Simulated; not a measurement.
**Carriers in ZrO2 (Cubic zirconia)**

Wanted: the gap, valleys, effective masses and constant-relaxation-time transport of ZrO2 (Cubic zirconia).

Program: an electronic-structure code. Level of theory: DFT PBEsol, scalar-relativistic, plane waves, PAW; PAW set soft_1. Results are calculated unless marked as measured.

The database entry behind the starting cell differs from later determinations by our own check (about 0.5 % short), so it need not match the best structure at ambient conditions.

**1. Starting point**

Symmetry: Fm-3m, No. 225, cubic system. The conventional cell has a = 5.070 Å, b = 5.070 Å, c = 5.070 Å, α = 90.00°, β = 90.00°, γ = 90.00°. Nearest to Zr lie 8 O at 2.20 Å. Nearest to O lie 4 Zr at 2.20 Å. Farther neighbours and most contacts between anions are not listed.

**2. A first look on a coarse mesh**

A cheap first run: it tells metal from semiconductor and sets the mesh and the occupations of what follows.

The input, input.yaml:

```yaml
crystal:
  lattice:
    - [0.0, 2.535, 2.535]
    - [2.535, 0.0, 2.535]
    - [2.535, 2.535, 0.0]
  atoms:
    - { symbol: Zr, position: [0.0, 0.0, 0.0] }
    - { symbol: O, position: [0.25, 0.25, 0.25] }
    - { symbol: O, position: [0.75, 0.75, 0.75] }
kpoints:
  mp_grid: { grid: [6, 6, 6] }
hamiltonian:
  xc: pbesol
  pseudopotentials: { kind: paw, paw: { folder: soft_1 }, xc_functional: pbe }
scf:
  occupations: { method: gaussian, width: 0.1 }
output:
  forces: true
  stress: true
  eigenvalues: true
basis:
  ecutwfc: 600.0
```

Command:

```
$ dft run input.yaml --threads 8 --pin off --max-ram 16384MiB --backend cpu --events-out ev --progress --plain --runs-dir out
```

Numbers of over 12 decimals in the logs are rounded to 6 here.

What it wrote:

```text
Engine: dft, aarch64-unknown-linux-gnu
Pseudopotentials: kind: paw
Pseudopotential: Zr, paw, valence charge 12, recommended cutoff 420 eV (normal), soft_1/Zr.paw
Pseudopotential: O, paw, valence charge 6, recommended cutoff 420 eV (normal), soft_1/O.paw
Functional definition: PBEsol
  exchange = pbesol_x
  correlation = pbesol_c
Crystal: 3 atoms, lattice volume = 32.581 Å³
Basis set: ecut = 600 eV, 1067 PW (Γ), exchange–correlation on 60×60×60 points (8 copies of the dense FFT grid, shifted against one another)
Bands: 16, of which v1, the nominal top of the filled ones, is band 12 counted from 1 (11 counted from 0)
Symmetry: 48 space group operations
Space group: Fm-3m (ITA 225), of the structure as read, at distance tolerance 3.2e-5 Å
k-points: 16 of 216
Non-local potential: Zr, projectors of the file, l = 0: 3, l = 1: 2, l = 2: 2, l = 3: 1
Non-local potential: O, projectors of the file, l = 0: 2, l = 1: 2, l = 2: 1
PAW form: soft (Blöchl's): semilocal exchange-correlation on the pseudo side does not see the compensation charge
PAW frozen core: Zr, regenerated for the run's functional, and the local potential with it (the file was generated under x = pbe(κ = 0.804, μ = 0.219515), c = pbe(β = 0.066725))
PAW frozen core: O, regenerated for the run's functional, and the local potential with it (the file was generated under x = pbe(κ = 0.804, μ = 0.219515), c = pbe(β = 0.066725))
PAW one-centre angular grid: Zr, 590 points (default); XC on 64 Gauss nodes
PAW one-centre angular grid: O, 110 points (default); XC on 64 Gauss nodes
Initial density: superposition of atomic densities (chi_scale 0.1, normalization cell, long waves kept (reshape's long-wave potential 0.00 eV rms))
Initial wavefunctions: pseudopotential atomic-orbital guess
Functional: x = pbesol(κ = 0.804, μ = 0.123457), c = pbesol(β = 0.046)
SCF iter   1: F=—  HF=-5255.727779 eV  |F-HF|=—  |Δ(HF+E_count)|=         —  Δρ=5.29e-2  dr2=8.26e-1  ethr=3.10e-3  ⟨swp⟩=5.6  Hψ=1237  notcnv=0
preconditioner: auto → none  [insulator: Δε(μ)=3.617 eV  Ē_g=17.427 eV  σ=0.100 eV  W_gap=1.00  n_scr=14 (ndim 8)  ℏωp=30.5 eV  f_vac=0.000  D(μ)=0.00/eV (n_scr^D=0)  ε∞_Penn≈4.1]
SCF iter   2: F=—  HF=-5255.643253 eV  |F-HF|=—  |Δ(HF+E_count)|=   8.45e-2  Δρ=2.42e-2  dr2=1.19e-1  ethr=3.10e-3  ⟨swp⟩=2.1  Hψ=462  notcnv=0
SCF iter   3: F=—  HF=-5255.666250 eV  |F-HF|=—  |Δ(HF+E_count)|=   2.30e-2  Δρ=4.97e-3  dr2=8.01e-3  ethr=4.96e-4  ⟨swp⟩=2.0  Hψ=315  notcnv=0
SCF iter   4: F=—  HF=-5255.666826 eV  |F-HF|=—  |Δ(HF+E_count)|=   5.77e-4  Δρ=5.37e-4  dr2=3.41e-5  ethr=3.34e-5  ⟨swp⟩=2.1  Hψ=359  notcnv=0
SCF iter   5: F=—  HF=-5255.666872 eV  |F-HF|=—  |Δ(HF+E_count)|=   4.52e-5  Δρ=1.30e-4  dr2=1.16e-6  ethr=1.42e-7  ⟨swp⟩=2.5  Hψ=470  notcnv=0
SCF iter   6: F=-5255.666873 eV  HF=-5255.666873 eV  |F-HF|=7.43e-9  |Δ(HF+E_count)|=   9.09e-7  Δρ=7.91e-6  dr2=1.29e-8  ethr=4.17e-10  ⟨swp⟩=6.6  Hψ=1268  notcnv=0
SCF 1 converged in 6 iterations: F = -5255.666873 eV  dr2 = 1.29e-8
  greatest PAW one-centre occupation: 0.996 electrons in one spin orbital (limit 2), on the Zr atom at site 0 (counted from 0), in its partial waves of l = 0
SCF converged after 6 iterations
Free energy (F): -5255.666873 eV
Harris-Foulkes:  -5255.666873 eV  (|F-HF|=7.43e-9)
Internal energy: -5255.666873 eV  (E = F + TS)
E sigma→0 (E₀):  -5255.666873 eV
Fermi energy:    13.819038 eV
--- Per-component energies (eV) ---
  E_band       = -60.035897
  E_kinetic    = 654.953959
  E_local      = -1101.069030  (includes V_loc(G=0)·N_el)
  E_nonlocal   = 178.527436
  E_hartree    = 377.688400
  E_xc         = -297.259929
  E_vxc        = -366.759519  (∫ρ·V_xc dr)
  E_paw        = -3222.993089  (= ΣΔE_a)
  E_vpaw       = -181.066983  (= ΣTr[D̂ρ^β])
  E_aug_tail   = 0.000378  (compensation charges beyond the density's cutoff)
  E_ewald      = -1845.751294
  E_core_change = 0.236297  (= ΣΔE_core)
  E_smearing   = -0.000000  (= −TS)
  E_closure    = 0.000000  (closes the sum)
  Σ components = -5255.666873   (vs F -5255.666873, Δ=0.00e0)
--- Forces (eV/Å), atoms counted from 1 ---
  atom   1  Zr    -0.00000000    -0.00000000     0.00000000
  atom   2  O      0.00000000     0.00000000     0.00000000
  atom   3  O      0.00000000     0.00000000    -0.00000000
  max |Σ_I F_I| component: 2.31e-18 eV/Å
--- Stress (GPa, compression-positive) ---
       -0.867748       0.000000      -0.000000
       -0.000000      -0.867748       0.000000
       -0.000000       0.000000      -0.867748
  P = ⅓ Tr σ = -0.8677 GPa (-8.677 kbar)
--- Band table (eV; the first three rows and the last of 16) ---
  k-point 0: bands = [... 8 lower, 6.8043, 11.6117, 11.6117, 11.6117, 15.4796, 15.4796, 18.6097, 21.6972]
  k-point 1: bands = [... 8 lower, 7.5398, 10.9959, 11.1490, 11.1490, 15.9467, 15.9467, 19.2483, 20.9709]
  k-point 2: bands = [... 8 lower, 8.9344, 10.0420, 10.5953, 10.5953, 16.2778, 16.2778, 18.4928, 20.8301]
  k-point 15: bands = [... 8 lower, 9.3330, 10.1589, 10.7125, 12.0053, 16.3548, 16.8617, 18.2737, 18.9324]
```

Elapsed: 0.9 s, on 8 threads of Arm Neoverse V1, shared host; peak memory 0.32 GiB; 1.9 s of CPU time.

Reading the cycles: dr2 is the Hartree energy of the density residual (eV), the measure of convergence; HF is the Harris–Foulkes estimate of the energy, which meets the free energy F at convergence.

A gap read on the k-mesh alone can miss the band edges.

Numbers from this step:

```yaml
free_energy: -5255.6669 eV
pressure: -0.8677 GPa
energy_per_atom: -1751.8890 eV
volume_per_atom: 10.86 Å³/atom
vbm_k: 0, -0.5, -0.5
cbm_k: 0, 0, 0
gap_on_the_ground_state_mesh: 3.322 eV
direct_gap_on_the_ground_state_mesh: 3.751 eV
```

The cell starts near rest (-0.9 GPa), and the mesh shows a gap of 3.32 eV.

**3. Relaxing the structure**

Band edges move by tens of meV for each per cent of volume, so cell and ions are relaxed before anything is read from the bands.

input.yaml, the sections that differ from step 2:

```yaml
scf:
  occupations: { method: gaussian, width: 0.02 }
output:
  forces: true
  stress: true
  eigenvalues: true
  write_density: true
  write_potential: true
  elf: true
  volumetric_format: npy
relax:
  adjacent_minimum: "off"
  f_tol: 0.005
  max_steps: 80
  cell: { stress_tol: 0.05 }
# crystal, kpoints, hamiltonian, basis: as in step 2
```

What it wrote:

```text
[...]
Crystal: 3 atoms, lattice volume = 32.581 Å³
Basis set: ecut = 600 eV, 1067 PW (Γ), exchange–correlation on 60×60×60 points (8 copies of the dense FFT grid, shifted against one another)
Bands: 16, of which v1, the nominal top of the filled ones, is band 12 counted from 1 (11 counted from 0)
Symmetry: 48 space group operations
[...]
k-points: 16 of 216
[...]
SCF iter   1: F=—  HF=-5255.727867 eV  |F-HF|=—  |Δ(HF+E_count)|=         —  Δρ=5.29e-2  dr2=8.26e-1  ethr=3.10e-3  ⟨swp⟩=6.1  Hψ=1281  notcnv=0
[...]
SCF iter   6: F=-5255.666873 eV  HF=-5255.666873 eV  |F-HF|=8.10e-9  |Δ(HF+E_count)|=   8.64e-7  Δρ=8.29e-6  dr2=1.40e-8  ethr=4.17e-10  ⟨swp⟩=9.9  Hψ=1979  notcnv=0
SCF 1 converged in 6 iterations: F = -5255.666873 eV  dr2 = 1.40e-8
[...]
relax step   1: F+E_penalty+E_count = -5255.66687251 eV  Δ(F+E_penalty+E_count) = +0.000e0 eV  max|allowed force component| = 1.494e-18 eV/Å  Δτ_max = 0.0000 Å  P = -0.868 GPa  Ω = 32.581 Å³  (6 SCF iters, dr2 threshold 1.00e-7 eV, accepted)
Crystal: 3 atoms, lattice volume = 32.453 Å³
[...]
iter 1 solved again at ethr=5.71e-7 eV; its pass at ethr=3.10e-3 eV (dr2=1.37e-4 eV) is discarded
[...]
SCF iter   4: F=-5255.667182 eV  HF=-5255.667182 eV  |F-HF|=4.89e-8  |Δ(HF+E_count)|=   9.10e-8  Δρ=2.71e-5  dr2=2.15e-7  ethr=1.25e-9  ⟨swp⟩=6.7  Hψ=1694  notcnv=0
SCF 2 converged in 4 iterations: F = -5255.667182 eV  dr2 = 2.15e-7
relax step   2: F+E_penalty+E_count = -5255.66718181 eV  Δ(F+E_penalty+E_count) = -3.093e-4 eV  max|allowed force component| = 1.041e-17 eV/Å  Δτ_max = 0.0000 Å  P = +0.127 GPa  Ω = 32.453 Å³  energy of the carried Pulay correction = +1.202e-5 eV  (4 SCF iters, dr2 threshold 3.00e-7 eV, accepted)
Crystal: 3 atoms, lattice volume = 32.469 Å³
[...]
SCF iter   3: F=-5255.667187 eV  HF=-5255.667187 eV  |F-HF|=1.15e-8  |Δ(HF+E_count)|=   9.79e-8  Δρ=9.43e-6  dr2=1.64e-8  ethr=1.67e-10  ⟨swp⟩=6.6  Hψ=1610  notcnv=0
SCF 3 converged in 3 iterations: F = -5255.667187 eV  dr2 = 1.64e-8
relax step   3: F+E_penalty+E_count = -5255.66718673 eV  Δ(F+E_penalty+E_count) = -4.920e-6 eV  max|allowed force component| = 1.735e-18 eV/Å  Δτ_max = 0.0000 Å  P = +0.000 GPa  Ω = 32.469 Å³  energy of the carried Pulay correction = +1.049e-5 eV  (3 SCF iters, dr2 threshold 4.02e-8 eV, accepted)
[...]
SCF iter   5: F=-5255.667174 eV  HF=-5255.667174 eV  |F-HF|=9.09e-13  |Δ(HF+E_count)|=  7.82e-11  Δρ=6.47e-8  dr2=6.81e-13  ethr=1.00e-12  ⟨swp⟩=5.9  Hψ=1111  notcnv=0
SCF 4 converged in 5 iterations: F = -5255.667174 eV  dr2 = 6.81e-13
relax step   4: F+E_penalty+E_count = -5255.66717433 eV  Δ(F+E_penalty+E_count) = +1.240e-5 eV  max|allowed force component| = 2.506e-18 eV/Å  Δτ_max = 0.0000 Å  P = -0.001 GPa  Ω = 32.469 Å³  stress off target by 6.43e-4 GPa  SCF on the basis re-selected at this cell (its energy is not comparable with the rows above)  (5 SCF iters)
basis re-selected at this cell: Δ(F+E_penalty+E_count) = +1.240e-5 eV, ΔP = -0.001 GPa vs the last step (what re-selecting the basis moved, of the pressure what is left beyond the Pulay correction that the steps carried, after the strain that the cell walked since its last selection, with what the two solves' SCF thresholds leave and, on support functions, any second-order correction that the steps lacked; it is no m [...]
SCF converged after 5 iterations
Free energy (F): -5255.667174 eV
[...]
Internal energy: -5255.667174 eV  (E = F + TS)
E sigma→0 (E₀):  -5255.667174 eV
Fermi energy:    13.879422 eV
[...]
--- Stress (GPa, compression-positive) ---
       -0.000643      -0.000000      -0.000000
        0.000000      -0.000643       0.000000
       -0.000000      -0.000000      -0.000643
  P = ⅓ Tr σ = -0.0006 GPa (-0.006 kbar)
--- Band table (eV; the first three rows and the last of 16) ---
  k-point 0: bands = [... 8 lower, 6.8404, 11.6669, 11.6669, 11.6669, 15.5451, 15.5451, 18.6915, 21.7957]
  k-point 1: bands = [... 8 lower, 7.5805, 11.0508, 11.2022, 11.2022, 16.0155, 16.0155, 19.3289, 21.0644]
  k-point 2: bands = [... 8 lower, 8.9822, 10.0960, 10.6478, 10.6478, 16.3487, 16.3487, 18.5738, 20.9229]
  k-point 15: bands = [... 8 lower, 9.3837, 10.2098, 10.7643, 12.0610, 16.4254, 16.9359, 18.3607, 19.0187]
--- Relaxed structure (3 steps of the walk, 3 accepted, 1 SCFs on fresh bases) ---
  F+E_penalty+E_count = -5255.66717433 eV   max|allowed force component| = 2.506e-18 eV/Å   (the final SCF, on the basis selected at the relaxed cell)
  cell:  # Å, volume = 32.4692 Å³
    - [0, 2.532099, 2.532099]
    - [2.532099, 0, 2.532099]
    - [2.532099, 2.532099, 0]
  atoms:
    - { symbol: Zr, position: [0, 0, 0] }
    - { symbol: O, position: [0.250000, 0.250000, 0.250000] }
    - { symbol: O, position: [0.750000, 0.750000, 0.750000] }
```

Run time: 1.1 s. Hardware: 8 threads; peak memory 0.35 GiB; 5.4 s of CPU time.

Relaxation path:

| step | energy less that of the first step (eV) | largest force component (eV/Å) | pressure (GPa) | volume (Å³) |
| --- | --- | --- | --- | --- |
| 1 | 0.0000 | 0.0000 | -0.87 | 32.58 |
| 2 | -0.0003 | 0.0000 | 0.13 | 32.45 |
| 3 | -0.0003 | 0.0000 | 0.00 | 32.47 |
| 4* | -0.0003 | 0.0000 | 0.00 | 32.47 |

Relaxation steps marked * repeat the geometry before them on a plane-wave basis chosen anew for their cell, so energy and pressure can jump there.

The run keeps the 48 symmetry operations that it works with, so distortions that break them were not tested.

| conventional cell, symmetrised | before | after | change |
| --- | --- | --- | --- |
| a (Å) | 5.070 | 5.064 | -0.1 % |
| b (Å) | 5.070 | 5.064 | -0.1 % |
| c (Å) | 5.070 | 5.064 | -0.1 % |
| volume (Å³/atom) | 10.86 | 10.82 | -0.3 % |

Final coordinates:

```xyz
3
Lattice="0.0000 2.5321 2.5321 2.5321 0.0000 2.5321 2.5321 2.5321 0.0000" Properties=species:S:1:pos:R:3 pbc="T T T"
Zr    0.0000    0.0000    0.0000
O     1.2660    1.2660    1.2660
O     3.7981    3.7981    3.7981
```

This step gave:

```yaml
free_energy: -5255.6672 eV
pressure: -6.43e-4 GPa
energy_per_atom: -1751.8891 eV
volume_per_atom: 10.82 Å³/atom
gap_on_the_ground_state_mesh: 3.331 eV
direct_gap_on_the_ground_state_mesh: 3.763 eV
```

Valence density in the ac plane of a cell with a along [110], b along [-110] and c along [001] of the cube at fractional y = 0.000, with atoms of Zr and O within 0.2 Å of it. It is the smooth field of the valence electrons, not physical close to the nuclei.

Ten even steps from '0' (0.0 e/Å³) to '9' (7.4 e/Å³), each cell a mean:
```
54100000355410000035
32001210133200121013
00026731000002673100
00027941000002794100
00013420000001342000
00000100000000010000
00000000000000000000
00000000000000000000
00001210000000121000
00016730000001673000
00027941000002794100
11013420011101342001
43100100244310010024
54100000355410000035
```
Columns run along a (7.2 Å), rows up along c (5.1 Å), edges of the conventional cell, whose origin can differ from the input's. Atoms in or near the plane, at fractional coordinates: Zr at (0.00, 0.00), Zr at (0.50, 0.00), O at (0.25, 0.25), O at (0.75, 0.25), O at (0.25, 0.75), O at (0.75, 0.75).

ELF in the ac plane of a cell with a along [110], b along [-110] and c along [001] of the cube at fractional y = 0.000, with atoms of Zr and O within 0.2 Å of it. It is the smooth field of the valence electrons, not physical close to the nuclei.

Ten even steps from '_' (0.01) to '@' (0.78), each cell a mean:
```
**@@**::====--==%%##**@@**::====--==%%##
@@##--**@@@@%%==**%%@@##--**@@@@%%==**%%
==::==@@@@##@@##::--==::==@@@@##@@##::--
__..**@@##**@@%%--____..**@@##**@@%%--__
__..++@@@@@@@@##::____..++@@@@@@@@##::__
____--**##%%##==..______--**##%%##==..__
______..::::....__________..::::....____
____..--====--::________..--====--::____
____==%%@@@@@@**::______==%%@@@@@@**::__
__..**@@@@##@@%%--____..**@@@@##@@%%--__
....++@@##**@@%%::......++@@##**@@%%::..
##====%%@@@@@@++--**##====%%@@@@@@++--**
%%%%++==##%%++--##@@%%%%++==##%%++--##@@
--%%##::..::..==@@**--%%##::..::..==@@**
```
Columns run along a (7.2 Å), rows up along c (5.1 Å), edges of the conventional cell, whose origin can differ from the input's. Atoms in or near the plane, at fractional coordinates: Zr at (0.00, 0.00), Zr at (0.50, 0.00), O at (0.25, 0.25), O at (0.75, 0.25), O at (0.25, 0.75), O at (0.75, 0.75).

Electrostatic potential energy in the ac plane of a cell with a along [110], b along [-110] and c along [001] of the cube at fractional y = 0.000, with atoms of Zr and O within 0.2 Å of it. With pseudopotentials it is smooth inside the atoms' cores, unlike the true potential.

Ten even steps from '_' (-48 eV) to '@' (17 eV), each cell a mean:
```
__..++%%@@@@@@**::____..++%%@@@@@@**::__
::--##%%##**%%%%++::::--##%%##**%%%%++::
**##%%##----++%%%%##**##%%##----++%%%%##
@@@@@@**--::==%%@@@@@@@@@@**--::==%%@@@@
@@@@@@%%++==**@@@@@@@@@@@@%%++==**@@@@@@
@@@@@@@@@@%%@@@@@@@@@@@@@@@@@@%%@@@@@@@@
@@@@@@@@@@@@@@@@@@@@@@@@@@@@@@@@@@@@@@@@
@@@@@@@@@@@@@@@@@@@@@@@@@@@@@@@@@@@@@@@@
@@@@@@@@##**%%@@@@@@@@@@@@@@##**%%@@@@@@
@@@@@@##----++@@@@@@@@@@@@##----++@@@@@@
%%%%@@**--::==%%@@%%%%%%@@**--::==%%@@%%
==**%%%%++==**%%##====**%%%%++==**%%##==
__::**%%@@%%@@##--..__::**%%@@%%@@##--..
____==%%@@@@@@**::______==%%@@@@@@**::__
```
Columns run along a (7.2 Å; values clipped at the 3rd and 97th percentile), rows up along c (5.1 Å), edges of the conventional cell, whose origin can differ from the input's. Atoms in or near the plane, at fractional coordinates: Zr at (0.00, 0.00), Zr at (0.50, 0.00), O at (0.25, 0.25), O at (0.75, 0.25), O at (0.25, 0.75), O at (0.75, 0.75).

[end of part 1 of 3]

[Launcher and loader lines and one remark on files are left out of these logs.]

[Logs are printed without paths, hosts, clocks, repeated set-up lines and the standing remarks that a program may print on its own settings, such as how far it seeks lower states.]

[Hosts, paths, dates, database ids (printed as entryN), source tags and the programs' standing remarks are cut or masked in the printed files.]
